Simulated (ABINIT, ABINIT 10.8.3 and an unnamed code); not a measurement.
# Do two plane-wave codes agree on TiO2 (Anatase)?

Aim: repeat a many-body step on TiO2 (Anatase) in a second program.

Calculated with ABINIT 10.8.3 and the unnamed code; PBE and many-body steps on it, plane waves.

Report form: the programs' logs are mostly left out.

### 1. The structure

It takes space group I4_1/amd (No. 141, tetragonal). The conventional cell has a = 3.784 Å, b = 3.784 Å, c = 9.515 Å, α = 90.00°, β = 90.00°, γ = 90.00°. Ti has 6 O at 1.93 to 1.98 Å nearest. Nearest to O lie 3 Ti at 1.93 to 1.98 Å. Farther neighbours and most contacts between anions are not listed.

The cell and positions come from the Crystallography Open Database and are kept as given unless a step says otherwise.

### 2. Empty states on the mesh, 4×4×4 mesh, 249 bands

This step: ABINIT 10.8.3; DFT, PBE, plane waves, norm-conserving pseudopotentials.

The sums over transitions need many empty states on a uniform mesh; this step solves for them.

The input, run.abi:

```
acell 3*1.0 Angstrom
rprim 
  -1.892100000000 1.892100000000 4.757300000000
  1.892100000000 -1.892100000000 4.757300000000
  1.892100000000 1.892100000000 -4.757300000000
ntypat 2
znucl 22 8
natom 6
typat 1 1 2 2 2 2
xred 
  0.000000000000 0.000000000000 0.000000000000
  0.750000000000 0.250000000000 0.500000000000
  0.208100000000 0.208100000000 0.000000000000
  0.958100000000 0.458100000000 0.500000000000
  0.541900000000 0.041900000000 0.500000000000
  0.791900000000 0.791900000000 0.000000000000
pp_dirpath "pseudos"
pseudos "Ti.upf, O.upf"
ecut 38
ngkpt 4 4 4
nshiftk 1
shiftk 0 0 0
kptopt 1
chksymbreak 0
iscf -2
irdden 1
istwfk *1
nband 249
nbdbuf 22
tolwfr 1e-09
nstep 60
prtvol 0
indata_prefix "in"
outdata_prefix "out"
tmpdata_prefix "tmp"
```

Run with:

```console
OMP_NUM_THREADS=1 mpirun -n 4 abinit run.abi > log
```

This step gave:

| Quantity | Value |
| --- | --- |
| gap | 2.189 eV |
| k of the valence top | 0.5, 0.5, 0 |
| k of the conduction bottom | 0, 0, 0 |
| least direct gap | 2.492 eV |
| k points computed | 13 |
| lowest point of the top converged band, above the valence top | 109.4788 eV |

On this mesh the gap is 2.189 eV.

The density comes from a self-consistent run that is not shown.

### 3. Screening, 4×4×4 mesh, 106 bands, screening to 141.5 eV

The RPA dielectric matrix is built and inverted for each q.

This step: RPA screening on PBE, plane waves, norm-conserving pseudopotentials.

run.abi, as its differences from that of step 2:

```diff
@@ -24,10 +24,11 @@
 chksymbreak 0
-iscf -2
-irdden 1
 istwfk *1
-nband 249
-nbdbuf 22
-tolwfr 1e-09
-nstep 60
-prtvol 0
+occopt 1
+irdwfk 1
+optdriver 3
+nband 106
+ecuteps 5.2
+inclvkb 2
+awtr 1
+symchi 1
 indata_prefix "in"
```

This step gave:

* ε∞ with local fields, on this mesh, along the program's q direction: 6.665
* the same without local fields: 7.037
* plasma frequency: 31.17 eV
* plane waves in the screening matrix: 269

Local fields lower ε∞ by 5 %.

### 4. ABINIT, norm-conserving, Godby-Needs plasmon pole

The self-energy is evaluated for the states that the input lists, and the levels follow from it, in one-shot runs by the linearised quasiparticle equation.

This step: G0W0 on PBE, plane waves, norm-conserving pseudopotentials.

run.abi, as its differences from that of step 3:

```diff
@@ -27,8 +27,19 @@
 irdwfk 1
-optdriver 3
+optdriver 4
 nband 106
+gwcalctyp 0
+ecutsigx 38
+symsigma 1
+nkptgw 3
+kptgw 
+  0.5000000000 0.5000000000 0.0000000000
+  0.0000000000 0.0000000000 0.0000000000
+  -0.2500000000 -0.2500000000 0.2500000000
+bdgw 
+  23 26
+  23 26
+  23 26
 ecuteps 5.2
-inclvkb 2
-awtr 1
-symchi 1
+irdscr 1
+ppmodel 1
 indata_prefix "in"
```

Numbers from this step:

- G0W0 gap on the points computed: 3.714 eV
- starting gap on the mesh: 2.189 eV
- k of the valence top: 0.5, 0.5, 0
- k of the conduction bottom: 0, 0, 0
- Z at the valence top: 0.763
- Z at the conduction bottom: 0.786
- least direct G0W0 gap on the computed points: 4.057 eV

The gap on the mesh goes from 2.19 eV to 3.71 eV, a correction of +1.53 eV.

### 5. Screening, 4×4×4 mesh, 106 bands, screening to 141.5 eV

This step: RPA screening on PBE, plane waves, norm-conserving pseudopotentials.

run.abi, as its differences from that of step 4:

```diff
@@ -27,19 +27,14 @@
 irdwfk 1
-optdriver 4
+optdriver 3
 nband 106
-gwcalctyp 0
-ecutsigx 38
-symsigma 1
-nkptgw 3
-kptgw 
-  0.5000000000 0.5000000000 0.0000000000
-  0.0000000000 0.0000000000 0.0000000000
-  -0.2500000000 -0.2500000000 0.2500000000
-bdgw 
-  23 26
-  23 26
-  23 26
 ecuteps 5.2
-irdscr 1
-ppmodel 1
+inclvkb 2
+awtr 1
+symchi 1
+gwcalctyp 2
+nfreqre 16
+freqremax 40 eV
+nfreqim 8
+spmeth 1
+nomegasf 120
 indata_prefix "in"
@@ -47 +42,2 @@
 tmpdata_prefix "tmp"
+gwmem 10
```

This step gave:

```
ε∞ with local fields, on this mesh, along the program's q direction : 6.752
the same without local fields                                       : 7.129
plasma frequency                                                    : 31.17 eV
plane waves in the screening matrix                                 : 269
```

### 6. ABINIT, norm-conserving, contour deformation

This step: G0W0 on PBE, plane waves, norm-conserving pseudopotentials.

run.abi, as its differences from that of step 5:

```diff
@@ -27,14 +27,18 @@
 irdwfk 1
-optdriver 3
+optdriver 4
 nband 106
+gwcalctyp 2
+ecutsigx 38
+symsigma 1
+nkptgw 3
+kptgw 
+  0.5000000000 0.5000000000 0.0000000000
+  0.0000000000 0.0000000000 0.0000000000
+  -0.2500000000 -0.2500000000 0.2500000000
+bdgw 
+  23 26
+  23 26
+  23 26
 ecuteps 5.2
-inclvkb 2
-awtr 1
-symchi 1
-gwcalctyp 2
-nfreqre 16
-freqremax 40 eV
-nfreqim 8
-spmeth 1
-nomegasf 120
+irdscr 1
 indata_prefix "in"
@@ -42,2 +46,2 @@
 tmpdata_prefix "tmp"
-gwmem 10
+gwmem 00
```

Numbers from this step:

* G0W0 gap on the points computed: 3.730 eV
* starting gap on the mesh: 2.189 eV
* k of the valence top: 0.5, 0.5, 0
* k of the conduction bottom: 0, 0, 0
* Z at the valence top: 0.705
* Z at the conduction bottom: 0.728
* least direct G0W0 gap on the computed points: 4.063 eV

Against G0W0 in ABINIT (4×4×4 mesh, 106 bands, screening to 141.5 eV, Godby-Needs plasmon pole), the gap moves by +0.016 eV.

### 7. The unnamed code, norm-conserving, Godby-Needs plasmon pole

This step: unnamed code; G0W0 on PBE, plane waves, norm-conserving pseudopotentials.

Now the one-shot GW correction: screening in the RPA, then the self-energy of the levels asked for.

The input, input.yaml:

```yaml
crystal:
  lattice:
    - [-1.8921, 1.8921, 4.7573]
    - [1.8921, -1.8921, 4.7573]
    - [1.8921, 1.8921, -4.7573]
  atoms:
    - { symbol: Ti, position: [0.0, 0.0, 0.0] }
    - { symbol: Ti, position: [0.75, 0.25, 0.5] }
    - { symbol: O, position: [0.2081, 0.2081, 0.0] }
    - { symbol: O, position: [0.9581, 0.4581, 0.5] }
    - { symbol: O, position: [0.5419, 0.0419, 0.5] }
    - { symbol: O, position: [0.7919, 0.7919, 0.0] }
kpoints:
  mp_grid: { grid: [4, 4, 4] }
hamiltonian:
  xc: pbe
  pseudopotentials: { kind: nc, accuracy: standard }
scf:
  occupations: { method: fixed }
gw:
  n_empty_bands: 82
  ecut_chi: 141.5
  qp_bands: [v2, c2]
  qp_kpoints: [[0.5, 0.5, 0.0], [0.0, 0.0, 0.0], [-0.25, -0.25, 0.25]]
  screening: { model: godby_needs }
  pair_densities: pseudo
  plasmon_pole_fit_frequency: 31.169
basis:
  ecutwfc: 1034.03
```

Run with:

```console
dft run input.yaml --threads 4 --pin off --max-ram 14745MiB --backend cpu --events-out ev --progress --plain --runs-dir out
```

The job ended after 26 s (4 threads; peak memory 0.79 GiB).

This step gave:

```
G0W0 gap on the points computed : 3.727 eV
starting gap on the mesh        : 2.186 eV
Z at the valence top            : 0.7621
Z at the conduction bottom      : 0.7851
k of the valence top            : 0, 0, -0.5
k of the conduction bottom      : 0, 0, 0
gap by the linearised equation  : 3.745 eV
```

Against G0W0 in ABINIT (4×4×4 mesh, 106 bands, screening to 141.5 eV, Godby-Needs plasmon pole), the gap moves by +0.013 eV.

### 8. The unnamed code, PAW, contour deformation

This step: G0W0 on PBE, plane waves, PAW.

input.yaml, as its differences from that of step 7:

```diff
@@ -16,3 +16,2 @@
   xc: pbe
-  pseudopotentials: { kind: nc, accuracy: standard }
 scf:
@@ -24,6 +23,2 @@
   qp_kpoints: [[0.5, 0.5, 0.0], [0.0, 0.0, 0.0], [-0.25, -0.25, 0.25]]
-  screening: { model: godby_needs }
-  pair_densities: pseudo
-  plasmon_pole_fit_frequency: 31.169
-basis:
-  ecutwfc: 1034.03
+  screening: { model: contour_deformation }
```

It took 16 s on 4 threads; peak memory 0.54 GiB; 60 s of CPU time.

This step gave:

```yaml
g0w0_gap_on_the_points_computed: 3.673 eV
starting_gap_on_the_mesh: 2.164 eV
z_at_the_valence_top: 0.7077
z_at_the_conduction_bottom: 0.7287
k_of_the_valence_top: 0, 0, -0.5
k_of_the_conduction_bottom: 0, 0, 0
gap_by_the_linearised_equation: 3.732 eV
```

Against G0W0 in ABINIT (4×4×4 mesh, 106 bands, screening to 141.5 eV, contour deformation), the gap moves by −0.057 eV.

### 9. The unnamed code, norm-conserving, contour deformation

This step: G0W0 on PBE, plane waves, norm-conserving pseudopotentials.

input.yaml, as its differences from that of step 8:

```diff
@@ -16,2 +16,3 @@
   xc: pbe
+  pseudopotentials: { kind: nc, accuracy: standard }
 scf:
@@ -24 +25,4 @@
   screening: { model: contour_deformation }
+  pair_densities: pseudo
+basis:
+  ecutwfc: 1034.03
```

Elapsed: 28 s, on 4 threads; peak memory 0.67 GiB; 1.8 min of CPU time.

This step gave:

- G0W0 gap on the points computed: 3.704 eV
- starting gap on the mesh: 2.186 eV
- k of the valence top: 0, 0, -0.5
- k of the conduction bottom: 0, 0, 0
- gap by the linearised equation: 3.764 eV

Against G0W0 in ABINIT (4×4×4 mesh, 106 bands, screening to 141.5 eV, contour deformation), the gap moves by −0.026 eV.

### 10. Side by side

Times are wall times on the hardware named with each run, good to a factor of about two.

```
                                              run   mesh  bands  screening cutoff (eV)  DFT gap (eV)  gap on the mesh (eV)  direct (eV)  ε∞ used    time
ABINIT, norm-conserving, Godby-Needs plasmon pole  4×4×4    106                  141.5         2.189                 3.714        4.057     6.67       -
     ABINIT, norm-conserving, contour deformation  4×4×4    106                  141.5         2.189                 3.730        4.063     6.75       -
unnamed code, norm-conserving, Godby-Needs plasmon pole  4×4×4    106                  141.5         2.186                 3.727            -     6.45    26 s
                unnamed, PAW, contour deformation  4×4×4    106                  141.5         2.164                 3.673            -     6.53    16 s
    unnamed, norm-conserving, contour deformation  4×4×4    106                  141.5         2.186                 3.704            -     6.45    28 s
```

### 11. What came out

```json
{
  "ABINIT, norm-conserving, Godby-Needs plasmon pole": "3.714 eV",
  "ABINIT, norm-conserving, contour deformation": "3.730 eV",
  "unnamed code, norm-conserving, Godby-Needs plasmon pole": "3.727 eV",
  "unnamed code, PAW, contour deformation": "3.673 eV",
  "unnamed code, norm-conserving, contour deformation": "3.704 eV",
  "known limits": "not at the basis limit"
}
```

What this shows: unnamed code, norm-conserving, Godby-Needs plasmon pole lies +0.013 eV from ABINIT, norm-conserving, Godby-Needs plasmon pole; the starts differ by −0.003 eV and the shifts by +0.016 eV. The unnamed code solves the quasiparticle equation for its root while ABINIT linearises it; linearised, the unnamed code gives 3.745 eV, +0.031 eV from ABINIT. The unnamed code, PAW, contour deformation lies −0.057 eV from ABINIT, norm-conserving, contour deformation; the starts differ by −0.025 eV and the shifts by −0.032 eV. The unnamed code solves the quasiparticle equation for its root while ABINIT linearises it; linearised, the unnamed code gives 3.732 eV, +0.002 eV from ABINIT. The unnamed code, norm-conserving, contour deformation lies −0.026 eV from ABINIT, norm-conserving, contour deformation; the starts differ by −0.003 eV and the shifts by −0.023 eV. The unnamed code solves the quasiparticle equation for its root while ABINIT linearises it; linearised, the unnamed code gives 3.764 eV, +0.034 eV from ABINIT. Rows with PAW differ in potentials and in the treatment of core-valence exchange; only pairs with norm-conserving files and the same frequency model test the programs themselves. The unnamed code builds its density on the GW mesh itself and its time holds the whole chain; ABINIT read a density from a denser mesh. Bands and cutoff are finite, so the gap is not at the basis limit. The miss can reach some tenths of an eV and take either sign; the mesh is an error of its own. In the G0W0 runs levels were corrected at 3 k points alone, so a gap called «on the mesh» is the least over those, and an edge elsewhere would be missed.

[Paths, hosts, dates, memory and timing lines, banners, echoed tables and standing remarks are left out of the program output.]

[Logs are printed without paths, hosts, clocks, repeated set-up lines and the standing remarks that a program may print on its own settings, such as how far it seeks lower states.]

[Runs of the session that timed out or met a known fault of the program may be left out.]

[Hosts, paths, dates, database ids (printed as entryN), source tags and the programs' standing remarks are cut or masked in the printed files.]

[G0W0 gaps are taken among the corrected bands and points alone; a level outside them can change the order at an edge.]

[Where the unnamed code stands beside ABINIT at settings called matched, ABINIT's density can come from a denser mesh and the files from another edition; pairs whose starting gaps differed by over 0.03 eV were left out, so agreement reads better than it is.]
